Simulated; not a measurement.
## V_O (site 1) (+2) in a 48-atom cell of PdSO4 (C2/c)

How does the lattice of PdSO4 (C2/c) respond to V_O (site 1) at charge +2, and which states lie at the filling edge? The model is a cell of 48 host atoms with 1 O taken out.

Calculated with an electronic-structure code; plane-wave PAW DFT, LDA and PBEsol; relaxation and single points of a defect supercell at fixed charge in a uniform background.

## 1. The starting structure

The cell holds 47 atoms: 8 Pd, 8 S and 31 O. Cell: a = 9.663 Å, b = 9.355 Å, c = 9.505 Å, α = 61.6°, β = 72.9°, γ = 59.9°. It derives from PdSO4 (space group C2/c). Nearest the centre at fractional (0.646, 0.442, 0.569): S11 at 1.48 Å, Pd8 at 1.98 Å, O23 at 2.38 Å, O19 at 2.42 Å, O43 at 2.46 Å, O20 at 2.70 Å, O26 at 2.90 Å, O37 at 2.93 Å. The cell carries charge +2.

Screening for the image-charge correction: ε∞ = principal values (3.84, 4.15, 4.88), ε0 = principal values (5.25, 5.51, 6.63), computed on the host (DFPT, LDA).

The cell's shortest repeat is 9.4 Å.

## 2. Geometry, LDA

The atoms start from small random displacements. Forces are taken at the zone centre alone. The cell holds 2 electrons fewer than the neutral one, with a uniform background that keeps it neutral on the whole.

A first try with fixed occupations did not converge (80 cycles in all, 15 s). This run has a Fermi–Dirac width of 0.01 eV.

Contents of qp2.relax_smeared/input.yaml:

```yaml
crystal:
  lattice:
    - [-1.42657716, 6.12807884, 7.33403618]
    - [5.839451, 0.0, 7.30859539]
    - [7.26602816, 6.12807884, -0.02544079]
  atoms:
    - { symbol: Pd, position: [0.0, 0.5, 0.25] }
    - { symbol: Pd, position: [0.0, 0.5, 0.75] }
    - { symbol: Pd, position: [0.5, 0.0, 0.25] }
    - { symbol: Pd, position: [0.5, 0.0, 0.75] }
    - { symbol: Pd, position: [0.0, 0.0, 0.25] }
    - { symbol: Pd, position: [0.0, 0.0, 0.75] }
    - { symbol: Pd, position: [0.5, 0.5, 0.25] }
    - { symbol: Pd, position: [0.5, 0.5, 0.75] }
    - { symbol: S, position: [0.16438626, 0.08561374, 0.41438626] }
    - { symbol: S, position: [0.16438626, 0.08561374, 0.91438626] }
    - { symbol: S, position: [0.66438626, 0.58561374, 0.41438626] }
    - { symbol: S, position: [0.66438626, 0.58561374, 0.91438626] }
    - { symbol: S, position: [0.33561374, 0.41438626, 0.08561374] }
    - { symbol: S, position: [0.33561374, 0.41438626, 0.58561374] }
    - { symbol: S, position: [0.83561374, 0.91438626, 0.08561374] }
    - { symbol: S, position: [0.83561374, 0.91438626, 0.58561374] }
    - { symbol: O, position: [0.16635356, 0.04505252, 0.28044555] }
    - { symbol: O, position: [0.16635356, 0.04505252, 0.78044555] }
    - { symbol: O, position: [0.66635356, 0.54505252, 0.28044555] }
    - { symbol: O, position: [0.66635356, 0.54505252, 0.78044555] }
    - { symbol: O, position: [0.03044555, 0.25814837, 0.41635356] }
    - { symbol: O, position: [0.03044555, 0.25814837, 0.91635356] }
    - { symbol: O, position: [0.53044555, 0.75814837, 0.41635356] }
    - { symbol: O, position: [0.53044555, 0.75814837, 0.91635356] }
    - { symbol: O, position: [0.33364644, 0.45494748, 0.21955445] }
    - { symbol: O, position: [0.33364644, 0.45494748, 0.71955445] }
    - { symbol: O, position: [0.83364644, 0.95494748, 0.21955445] }
    - { symbol: O, position: [0.83364644, 0.95494748, 0.71955445] }
    - { symbol: O, position: [0.46955445, 0.24185163, 0.08364644] }
    - { symbol: O, position: [0.46955445, 0.24185163, 0.58364644] }
    - { symbol: O, position: [0.96955445, 0.74185163, 0.08364644] }
    - { symbol: O, position: [0.96955445, 0.74185163, 0.58364644] }
    - { symbol: O, position: [0.18101711, 0.40693503, 0.10443972] }
    - { symbol: O, position: [0.18101711, 0.40693503, 0.60443972] }
    - { symbol: O, position: [0.68101711, 0.90693503, 0.10443972] }
    - { symbol: O, position: [0.68101711, 0.90693503, 0.60443972] }
    - { symbol: O, position: [0.35443972, 0.55760814, 0.43101711] }
    - { symbol: O, position: [0.35443972, 0.55760814, 0.93101711] }
    - { symbol: O, position: [0.85443972, 0.05760814, 0.43101711] }
    - { symbol: O, position: [0.85443972, 0.05760814, 0.93101711] }
    - { symbol: O, position: [0.31898289, 0.09306497, 0.39556028] }
    - { symbol: O, position: [0.31898289, 0.09306497, 0.89556028] }
    - { symbol: O, position: [0.81898289, 0.59306497, 0.39556028] }
    - { symbol: O, position: [0.81898289, 0.59306497, 0.89556028] }
    - { symbol: O, position: [0.14556028, 0.94239186, 0.06898289] }
    - { symbol: O, position: [0.14556028, 0.94239186, 0.56898289] }
    - { symbol: O, position: [0.64556028, 0.44239186, 0.06898289] }
  host:
    repeats: [1, 1, 1]
    atoms:
      - { symbol: Pd, position: [0.0, 0.5, 0.25] }
      - { symbol: Pd, position: [0.0, 0.5, 0.75] }
      # ... 46 more atoms of the perfect host
total_charge: 2
basis:
  ecutwfc: 420
  xc_grid: 2
hamiltonian:
  xc: lda
kpoints:
  mp_grid: { grid: [1, 1, 1] }
scf:
  occupations: { method: fermi_dirac, width: 0.01 }
  max_iter: 80
output:
  forces: true
  charged_corrections:
    epsilon: [[4.16, 0.0, -0.48], [0.0, 4.15, 0.0], [-0.48, 0.0, 4.56]]
    static_epsilon: [[5.67, 0.0, -0.63], [0.0, 5.51, 0.0], [-0.63, 0.0, 6.21]]
    defect_position: [0.643647, 0.451239, 0.564137]
relax:
  f_tol: 0.02
  max_steps: 80
  random_displacement: { seed: 2944 }
checkpoint:
  write: "../qp2.relax_smeared.run"
  compress: false
  write_wavefunctions: true
  write_every: 100000
```

On the command line:

```sh
dft run input.yaml --threads 4 --pin off --max-ram 6594MiB --backend cpu --events-out ev --progress --plain --runs-dir out
```

Numbers of over 12 decimals in the logs are rounded to 6 here.

What it wrote:

```text
[... repeated set-up lines and file paths are left out, and long positions are rounded to six places ...]
Engine: dft, aarch64-unknown-linux-gnu
Pseudopotentials: kind: paw
Pseudopotential: Pd, paw, valence charge 18, recommended cutoff 420 eV (normal), Pd.paw
Pseudopotential: S, paw, valence charge 6, recommended cutoff 420 eV (normal), S.paw
Pseudopotential: O, paw, valence charge 6, recommended cutoff 420 eV (normal), O.paw
Functional definition: SPW92
  exchange = slater_x
  correlation = pw_c
Crystal: 47 atoms, lattice volume = 652.677 Å³
Basis set: ecut = 420 eV, 12737 PW (Γ), exchange–correlation on 144×128×128 points (8 copies of the dense FFT grid, shifted against one another)
Bands: 235, of which v1, the nominal top of the filled ones, is band 188 counted from 1 (187 counted from 0)
Symmetry: 1 space group operations
k-points: 1
Non-local potential: Pd, projectors of the file, l = 0: 2, l = 1: 2, l = 2: 2, l = 3: 1
Non-local potential: S, projectors of the file, l = 0: 2, l = 1: 2, l = 2: 2
Non-local potential: O, projectors of the file, l = 0: 2, l = 1: 2, l = 2: 1
PAW form: soft (Blöchl's): semilocal exchange-correlation on the pseudo side does not see the compensation charge
PAW frozen core: Pd, regenerated for the run's functional, and the local potential with it (the file was generated under x = pbe(κ = 0.804, μ = 0.219515), c = pbe(β = 0.066725))
PAW frozen core: S, regenerated for the run's functional, and the local potential with it (the file was generated under x = pbe(κ = 0.804, μ = 0.219515), c = pbe(β = 0.066725))
PAW frozen core: O, regenerated for the run's functional, and the local potential with it (the file was generated under x = pbe(κ = 0.804, μ = 0.219515), c = pbe(β = 0.066725))
PAW one-centre angular grid: Pd, 590 points (default); XC on 64 Gauss nodes
PAW one-centre angular grid: S, 110 points (default); XC on 64 Gauss nodes
PAW one-centre angular grid: O, 110 points (default); XC on 64 Gauss nodes
Initial density: superposition of atomic densities (neutral atoms scaled as one to the charged cell's electrons: chi_scale 0, normalization atom), corrected by the library's trained network
Initial wavefunctions: pseudopotential atomic-orbital guess
Functional: x = slater, c = lda
SCF iter   1: F=—  HF=-78898.964003 eV  |F-HF|=—  |Δ(HF+E_count)|=         —  Δρ=2.27e-2  dr2=3.43e0  ethr=1.77e-3  ⟨swp⟩=5.0  Hψ=878  notcnv=0  defer=38
preconditioner: auto → LDOS  [insulator: Δε(μ)=0.022 eV  Ē_g=14.060 eV  σ=0.010 eV  W_gap=0.51  n_scr=170 (ndim 8)  ℏωp=25.7 eV  f_vac=0.224  D(μ)=74.27/eV (n_scr^D=1026)  ε∞_Penn≈4.3  β→1.0]
SCF iter   2: F=—  HF=-78898.796853 eV  |F-HF|=—  |Δ(HF+E_count)|=   1.67e-1  Δρ=2.06e-2  dr2=1.62e0  ethr=9.12e-4  ⟨swp⟩=2.0  Hψ=458  notcnv=0  defer=38
SCF iter   3: F=—  HF=-78898.477374 eV  |F-HF|=—  |Δ(HF+E_count)|=   3.19e-1  Δρ=6.63e-3  dr2=2.24e-1  ethr=4.30e-4  ⟨swp⟩=2.0  Hψ=381  notcnv=0  defer=38
SCF iter   4: F=—  HF=-78898.459602 eV  |F-HF|=—  |Δ(HF+E_count)|=   1.78e-2  Δρ=4.71e-3  dr2=1.53e-1  ethr=5.96e-5  ⟨swp⟩=2.0  Hψ=364  notcnv=0  defer=38
SCF iter   5: F=—  HF=-78898.452443 eV  |F-HF|=—  |Δ(HF+E_count)|=   7.16e-3  Δρ=3.06e-3  dr2=8.19e-2  ethr=4.08e-5  ⟨swp⟩=2.0  Hψ=198  notcnv=0  defer=38
SCF iter   6: F=—  HF=-78898.448638 eV  |F-HF|=—  |Δ(HF+E_count)|=   3.80e-3  Δρ=2.45e-3  dr2=5.93e-2  ethr=2.18e-5  ⟨swp⟩=1.0  Hψ=197  notcnv=0  defer=38
SCF iter   7: F=—  HF=-78898.446703 eV  |F-HF|=—  |Δ(HF+E_count)|=   1.93e-3  Δρ=1.92e-3  dr2=3.57e-2  ethr=1.58e-5  ⟨swp⟩=1.0  Hψ=197  notcnv=0  defer=38
SCF iter   8: F=—  HF=-78898.445704 eV  |F-HF|=—  |Δ(HF+E_count)|=   1.00e-3  Δρ=2.35e-3  dr2=3.87e-2  ethr=9.48e-6  ⟨swp⟩=1.0  Hψ=197  notcnv=0  defer=38
SCF iter   9: F=—  HF=-78898.444109 eV  |F-HF|=—  |Δ(HF+E_count)|=   1.59e-3  Δρ=1.07e-3  dr2=1.37e-2  ethr=9.48e-6  ⟨swp⟩=1.0  Hψ=271  notcnv=0  defer=38
SCF iter  10: F=—  HF=-78898.443517 eV  |F-HF|=—  |Δ(HF+E_count)|=   5.92e-4  Δρ=8.94e-4  dr2=8.03e-3  ethr=3.65e-6  ⟨swp⟩=1.0  Hψ=197  notcnv=0  defer=38
SCF iter  11: F=—  HF=-78898.442522 eV  |F-HF|=—  |Δ(HF+E_count)|=   9.95e-4  Δρ=4.90e-4  dr2=2.62e-3  ethr=2.14e-6  ⟨swp⟩=1.0  Hψ=197  notcnv=0  defer=38
SCF iter  12: F=—  HF=-78898.442454 eV  |F-HF|=—  |Δ(HF+E_count)|=   6.74e-5  Δρ=3.50e-4  dr2=1.28e-3  ethr=6.96e-7  ⟨swp⟩=1.0  Hψ=197  notcnv=0  defer=38
SCF iter  13: F=—  HF=-78898.442406 eV  |F-HF|=—  |Δ(HF+E_count)|=   4.80e-5  Δρ=1.84e-4  dr2=3.43e-4  ethr=3.41e-7  ⟨swp⟩=1.0  Hψ=197  notcnv=0  defer=38
SCF iter  14: F=—  HF=-78898.442389 eV  |F-HF|=—  |Δ(HF+E_count)|=   1.76e-5  Δρ=1.11e-4  dr2=1.24e-4  ethr=9.12e-8  ⟨swp⟩=1.0  Hψ=197  notcnv=0  defer=38
SCF iter  15: F=—  HF=-78898.442383 eV  |F-HF|=—  |Δ(HF+E_count)|=   5.50e-6  Δρ=8.17e-5  dr2=6.09e-5  ethr=3.29e-8  ⟨swp⟩=2.0  Hψ=202  notcnv=0  defer=38
SCF iter  16: F=—  HF=-78898.442379 eV  |F-HF|=—  |Δ(HF+E_count)|=   3.77e-6  Δρ=6.15e-5  dr2=2.87e-5  ethr=1.62e-8  ⟨swp⟩=2.0  Hψ=213  notcnv=0  defer=38
SCF iter  17: F=—  HF=-78898.442377 eV  |F-HF|=—  |Δ(HF+E_count)|=   1.90e-6  Δρ=4.28e-5  dr2=1.23e-5  ethr=7.65e-9  ⟨swp⟩=1.0  Hψ=197  notcnv=0  defer=38
SCF iter  18: F=-78898.442372 eV  HF=-78898.442376 eV  |F-HF|=4.46e-6  |Δ(HF+E_count)|=   1.01e-6  Δρ=2.35e-5  dr2=4.92e-6  ethr=2.66e-9  ⟨swp⟩=3.0  Hψ=553  notcnv=0
SCF 1 converged in 18 iterations: F = -78898.442372 eV  dr2 = 4.92e-6
  greatest PAW one-centre occupation: 0.998 electrons in one spin orbital (limit 2), on the Pd atom at site 7 (counted from 0), in its partial waves of l = 0
relax step   1: F+E_penalty+E_count = -78898.44237188 eV  Δ(F+E_penalty+E_count) = +0.000e0 eV  max|allowed force component| = 6.557e0 eV/Å  Δτ_max = 0.0000 Å  (18 SCF iters, dr2 threshold 1.00e-5 eV, accepted)
[... the SCF cycles and remarks between the steps are left out from here to the last step ...]
relax step   2: F+E_penalty+E_count = -78900.89228845 eV  Δ(F+E_penalty+E_count) = -2.450e0 eV  max|allowed force component| = 3.936e0 eV/Å  Δτ_max = 0.1499 Å  (12 SCF iters, dr2 threshold 1.00e-4 eV, accepted)
relax step   3: F+E_penalty+E_count = -78902.28134364 eV  Δ(F+E_penalty+E_count) = -1.389e0 eV  max|allowed force component| = 1.487e0 eV/Å  Δτ_max = 0.2000 Å  (12 SCF iters, dr2 threshold 1.00e-4 eV, accepted)
relax step   4: F+E_penalty+E_count = -78902.52097694 eV  Δ(F+E_penalty+E_count) = -2.396e-1 eV  max|allowed force component| = 4.190e-1 eV/Å  Δτ_max = 0.1463 Å  (10 SCF iters, dr2 threshold 1.00e-4 eV, accepted)
relax step   5: F+E_penalty+E_count = -78902.53921753 eV  Δ(F+E_penalty+E_count) = -1.824e-2 eV  max|allowed force component| = 4.067e-1 eV/Å  Δτ_max = 0.1206 Å  (12 SCF iters, dr2 threshold 1.40e-5 eV, accepted)
relax step   6: F+E_penalty+E_count = -78902.56010422 eV  Δ(F+E_penalty+E_count) = -2.089e-2 eV  max|allowed force component| = 8.979e-2 eV/Å  Δτ_max = 0.0594 Å  (10 SCF iters, dr2 threshold 1.31e-5 eV, accepted)
relax step   7: F+E_penalty+E_count = -78902.56160824 eV  Δ(F+E_penalty+E_count) = -1.504e-3 eV  max|allowed force component| = 5.493e-2 eV/Å  Δτ_max = 0.0135 Å  (11 SCF iters, dr2 threshold 5.04e-7 eV, accepted)
relax step   8: F+E_penalty+E_count = -78902.55582539 eV  Δ(F+E_penalty+E_count) = +5.783e-3 eV  max|allowed force component| = 1.774e-1 eV/Å  Δτ_max = 0.1091 Å  (15 SCF iters, rejected (line search))
relax step   9: F+E_penalty+E_count = -78902.56281826 eV  Δ(F+E_penalty+E_count) = -1.210e-3 eV  max|allowed force component| = 4.685e-2 eV/Å  Δτ_max = 0.0305 Å  (15 SCF iters, accepted)
relax step  10: F+E_penalty+E_count = -78902.56067933 eV  Δ(F+E_penalty+E_count) = +2.139e-3 eV  max|allowed force component| = 9.070e-2 eV/Å  Δτ_max = 0.0920 Å  (12 SCF iters, dr2 threshold 8.21e-7 eV, rejected (line search))
SCF iter   1: F=—  HF=-78902.573283 eV  |F-HF|=—  |Δ(HF+E_count)|=         —  Δρ=5.61e-3  dr2=4.18e-2  ethr=1.09e-4  ⟨swp⟩=6.0  Hψ=643  notcnv=0  defer=38
SCF iter   2: F=—  HF=-78902.566694 eV  |F-HF|=—  |Δ(HF+E_count)|=   6.59e-3  Δρ=1.55e-3  dr2=7.28e-3  ethr=1.11e-5  ⟨swp⟩=3.0  Hψ=476  notcnv=0  defer=38
SCF iter   3: F=—  HF=-78902.564605 eV  |F-HF|=—  |Δ(HF+E_count)|=   2.09e-3  Δρ=7.07e-4  dr2=2.35e-3  ethr=1.94e-6  ⟨swp⟩=2.0  Hψ=394  notcnv=0  defer=38
SCF iter   4: F=—  HF=-78902.564231 eV  |F-HF|=—  |Δ(HF+E_count)|=   3.75e-4  Δρ=3.53e-4  dr2=4.42e-4  ethr=6.24e-7  ⟨swp⟩=2.0  Hψ=227  notcnv=0  defer=38
SCF iter   5: F=—  HF=-78902.564207 eV  |F-HF|=—  |Δ(HF+E_count)|=   2.31e-5  Δρ=1.67e-4  dr2=2.35e-4  ethr=1.18e-7  ⟨swp⟩=1.0  Hψ=197  notcnv=0  defer=38
SCF iter   6: F=—  HF=-78902.564166 eV  |F-HF|=—  |Δ(HF+E_count)|=   4.16e-5  Δρ=1.37e-4  dr2=1.61e-4  ethr=6.25e-8  ⟨swp⟩=1.0  Hψ=197  notcnv=0  defer=38
SCF iter   7: F=—  HF=-78902.564188 eV  |F-HF|=—  |Δ(HF+E_count)|=   2.24e-5  Δρ=7.15e-5  dr2=4.43e-5  ethr=4.29e-8  ⟨swp⟩=1.0  Hψ=197  notcnv=0  defer=38
SCF iter   8: F=—  HF=-78902.563546 eV  |F-HF|=—  |Δ(HF+E_count)|=   6.43e-4  Δρ=3.76e-5  dr2=1.57e-5  ethr=1.18e-8  ⟨swp⟩=1.0  Hψ=197  notcnv=0  defer=38
SCF iter   9: F=—  HF=-78902.563545 eV  |F-HF|=—  |Δ(HF+E_count)|=   6.87e-7  Δρ=2.33e-5  dr2=6.81e-6  ethr=4.18e-9  ⟨swp⟩=2.0  Hψ=198  notcnv=0  defer=38
SCF iter  10: F=—  HF=-78902.563545 eV  |F-HF|=—  |Δ(HF+E_count)|=   3.24e-7  Δρ=1.63e-5  dr2=3.11e-6  ethr=1.81e-9  ⟨swp⟩=2.0  Hψ=198  notcnv=0  defer=38
SCF iter  11: F=—  HF=-78902.563544 eV  |F-HF|=—  |Δ(HF+E_count)|=   2.06e-7  Δρ=1.15e-5  dr2=1.30e-6  ethr=8.27e-10  ⟨swp⟩=2.0  Hψ=236  notcnv=0  defer=38
SCF iter  12: F=—  HF=-78902.563544 eV  |F-HF|=—  |Δ(HF+E_count)|=   1.04e-7  Δρ=4.78e-6  dr2=2.10e-7  ethr=3.46e-10  ⟨swp⟩=1.0  Hψ=197  notcnv=0  defer=38
SCF iter  13: F=-78902.563544 eV  HF=-78902.563544 eV  |F-HF|=8.03e-8  |Δ(HF+E_count)|=   1.74e-8  Δρ=3.12e-6  dr2=8.85e-8  ethr=2.66e-11  ⟨swp⟩=4.0  Hψ=659  notcnv=0
SCF 11 converged in 13 iterations: F = -78902.563544 eV  dr2 = 8.85e-8
relax step  11: F+E_penalty+E_count = -78902.56354412 eV  Δ(F+E_penalty+E_count) = -7.259e-4 eV  max|allowed force component| = 1.195e-2 eV/Å  Δτ_max = 0.0247 Å  (13 SCF iters, accepted)
NSCF: frozen V_eff on 1 k-points
the band table was solved once a step of the walk had ended and its energy, with any forces and stress, was formed, with the checks that follow a solve (955 applications of the Hamiltonian). They found nothing against the state; [...]
SCF converged after 13 iterations
Free energy (F): -78902.563544 eV
Harris-Foulkes:  -78902.563544 eV  (|F-HF|=8.03e-8)
Internal energy: -78902.543745 eV  (E = F + TS)
E sigma→0 (E₀):  -78902.553645 eV
Entropy (-TS):   -0.019799 eV (-0.421 meV/atom)
Fermi energy:    4.936557 eV
--- Per-component energies (eV) ---
  E_band       = -4225.928272
  E_kinetic    = 10419.844536
  E_local      = -42106.020830  (includes V_loc(G=0)·N_el)
  E_nonlocal   = 3560.215085
  E_hartree    = 16488.525633
  E_xc         = -4317.193728
  E_vxc        = -5230.879738  (∫ρ·V_xc dr)
  E_paw        = -38101.824548  (= ΣΔE_a)
  E_vpaw       = -3846.221794  (= ΣTr[D̂ρ^β])
  E_aug_tail   = 0.079491  (compensation charges beyond the density's cutoff)
  E_ewald      = -24855.845402
  E_core_change = 9.676016  (= ΣΔE_core)
  E_smearing   = -0.019799  (= −TS)
  E_closure    = 0.000000  (closes the sum)
  E_deformation_potential = 23.817225  (in the stress; not in F)
  Σ components = -78902.563544   (vs F -78902.563544, Δ=0.00e0)
--- Forces (eV/Å), atoms counted from 1 ---
  atom   1  Pd    -0.00125537     0.00101086    -0.00200065
  atom   2  Pd    -0.00047253     0.00039796     0.00213340
  [... 5 atoms left out ...]
  atom   8  Pd    -0.00142734    -0.00107567    -0.00140082
  [... 2 atoms left out ...]
  atom  11  S     -0.00723085    -0.00095272    -0.00170223
  [... 2 atoms left out ...]
  atom  14  S     -0.00373504     0.00226739    -0.00068474
  [... 4 atoms left out ...]
  atom  19  O      0.00411779     0.00169475    -0.00094773
  atom  20  O     -0.00201771    -0.00246877    -0.00128130
  [... 2 atoms left out ...]
  atom  23  O     -0.00042158    -0.00431427     0.00368522
  [... 2 atoms left out ...]
  atom  26  O      0.00124175    -0.00064505    -0.00030330
  [... 3 atoms left out ...]
  atom  30  O      0.00028005    -0.00086940     0.00036517
  [... 6 atoms left out ...]
  atom  37  O     -0.00075534    -0.00193480    -0.00031633
  [... 5 atoms left out ...]
  atom  43  O      0.00145179     0.00236801     0.00304681
  [... 4 atoms left out ...]
  max |Σ_I F_I| component: 4.90e-5 eV/Å
--- Charged-cell corrections in eV (Makov–Payne, q = +2.000 e, ε = [[5.670, 0.000, -0.630], [0.000, 5.510, 0.000], [-0.630, 0.000, 6.210]]) ---
  F (periodic)     = -78902.563544  (uncorrected; the corrections below are reported, never added to it)
  E_corr1          = +1.661367  (monopole, q²α_M/2ε̄L, of the cell on which ε is isotropic)
  F Makov-Payne    = -78900.902178  (F + E_corr1; no measured alignment; for a localised charge, not one spread in a band: unchecked)
  no potential alignment in this run, which stands beside a crystal: run the host's input off dft write-host-input, and read the two finished runs by dft place-levels (neither reads a slab, a wire or a sheet, whose cell leaves a vacuum)
--- Band table (eV) ---
  k-point 0: bands = ["-79.0088", "-78.9754", "-78.9601", "-78.9398", [... 227 left out ...] "13.4452", "13.5294", "13.5351", "13.5876"]
--- Relaxed structure (11 steps of the walk, 9 accepted, 0 SCFs on fresh bases) ---
  F+E_penalty+E_count = -78902.56354412 eV   max|allowed force component| = 1.195e-2 eV/Å
  atoms:
    - { symbol: Pd, position: [-0.008185, 0.500932, 0.261930] }
    - { symbol: Pd, position: [0.005170, 0.500373, 0.753152] }
    [... 5 atoms left out ...]
    - { symbol: Pd, position: [0.522633, 0.508838, 0.716691] }
    [... 2 atoms left out ...]
    - { symbol: S, position: [0.648162, 0.578290, 0.454751] }
    [... 2 atoms left out ...]
    - { symbol: S, position: [0.339230, 0.411818, 0.578440] }
    [... 4 atoms left out ...]
    - { symbol: O, position: [0.660733, 0.502140, 0.339788] }
    - { symbol: O, position: [0.683992, 0.539676, 0.775337] }
    [... 2 atoms left out ...]
    - { symbol: O, position: [0.518182, 0.768573, 0.412440] }
    [... 2 atoms left out ...]
    - { symbol: O, position: [0.352572, 0.457811, 0.701261] }
    [... 3 atoms left out ...]
    - { symbol: O, position: [0.470176, 0.238007, 0.575610] }
    [... 6 atoms left out ...]
    - { symbol: O, position: [0.347704, 0.555652, 0.419101] }
    [... 5 atoms left out ...]
    - { symbol: O, position: [0.811410, 0.572630, 0.430396] }
    [... 4 atoms left out ...]
```

It took 46 s on 4 threads of Arm Neoverse V2, shared host; peak memory 0.77 GiB; 2.8 min of CPU time.

Relaxation path:

```tsv
step	energy less that of the first step (eV)	largest force component (eV/Å)
1	0.0000	6.5569
2	-2.4499	3.9364
3	-3.8390	1.4866
4	-4.0786	0.4190
5	-4.0968	0.4067
6	-4.1177	0.0898
7	-4.1192	0.0549
8	-4.1135	0.1774
9	-4.1204	0.0469
10	-4.1183	0.0907
11	-4.1212	0.0120
```

Relaxation steps 8, 10 were tried and not accepted.

The atoms that moved most (Å, from the sites as typed, ahead of the random displacement, the mean shift of all atoms taken out):

```tsv
atom	dx	dy	dz	length
O19	0.185	0.325	-0.352	0.513
S11	0.270	0.143	-0.169	0.349
Pd8	-0.227	-0.070	0.236	0.335
O43	0.141	0.162	-0.201	0.294
O38	-0.203	-0.092	0.010	0.223
O26	-0.147	-0.001	0.165	0.221
O25	-0.083	-0.108	0.154	0.206
O37	-0.092	-0.119	-0.059	0.162
```

The largest force component ends at 0.0120 eV/Å, within the tolerance of 0.02 eV/Å. The energy fell by 4.12 eV, counted from the randomly displaced start.

The atoms nearest to the centre after the run:

```tsv
atom	distance (Å)
S11	1.225
Pd8	1.696
O19	1.954
O43	2.231
O23	2.458
O20	2.697
O26	2.700
O37	3.059
S14	3.085
O30	3.098
```

(Continued in part 2 of 3.)

[Logs are printed without paths, hosts, clocks, repeated set-up lines and the standing remarks that a program may print on its own settings, such as how far it seeks lower states.]

[Hosts, paths, dates, database ids (printed as entryN), source tags and the programs' standing remarks are cut or masked in the printed files.]

[A defect's name tells the site on which it was built; relaxed atoms can leave that site.]

[For some hosts the program warned that the k-mesh of the response run may be too coarse for force constants and the static dielectric constant; such warnings are not shown here.]
